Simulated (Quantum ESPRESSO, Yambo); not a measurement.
Planning a run of Yambo 5.3.0 on BaS (Fm-3m). The input:

```
HF_and_locXC
gw0
dyson
ppa
em1d
rim_cut
RandQpts= 1000000
RandGvec= 1 RL
EXXRLvcs= 40 Ry
VXCRLvcs= 160 Ry
Chimod= "HARTREE"
% BndsRnXp
 1 | 104 |
%
NGsBlkXp= 9 Ry
% LongDrXp
 1 | 1 | 1 |
%
% GbndRnge
 1 | 104 |
%
DysSolver= "n"
ExtendOut
PPAPntXp= 27.21138 eV
% QPkrange
 1 | 8 | 2 | 12 |
%
GfnQPdb= "E < ./gw4_fix/ndb.QP"
```

```sh
OMP_NUM_THREADS=1 mpirun -n 4 yambo -F gw5.in -J gw5,gw1_W -C gw5 > gw5.log
```

The stored states that it reads are on a 4×4×4 mesh. Symmetry: Fm-3m, No. 225, cubic system. The conventional cell has a = 6.387 Å, b = 6.387 Å, c = 6.387 Å, α = 90.00°, β = 90.00°, γ = 90.00°. Nearest to Ba lie 6 S at 3.19 Å. Nearest to S lie 6 Ba at 3.19 Å. Farther neighbours and most contacts between anions are not listed.

Question: Estimate wall time and host memory on 4 MPI ranks of Intel Xeon Platinum 8259CL at 2.50GHz (Skylake/Cascade Lake), shared host.

It took 7.6 min; on shared hardware allow 3.8 min to 15 min. Peak host memory was 1.3 GiB.

The screening grows as filled bands × empty bands × pairs of k points, times the square of the screening basis for the matrix.

[Paths, hosts, dates, memory and timing lines, banners, echoed tables and standing remarks are left out of the program output.]

[Logs are printed without paths, hosts, clocks, repeated set-up lines and the standing remarks that a program may print on its own settings, such as how far it seeks lower states.]

[Runs of the session that timed out or met a known fault of the program may be left out.]

[Hosts, paths, dates, database ids (printed as entryN), source tags and the programs' standing remarks are cut or masked in the printed files.]

[This study's Quantum ESPRESSO runs used version 7.5.]
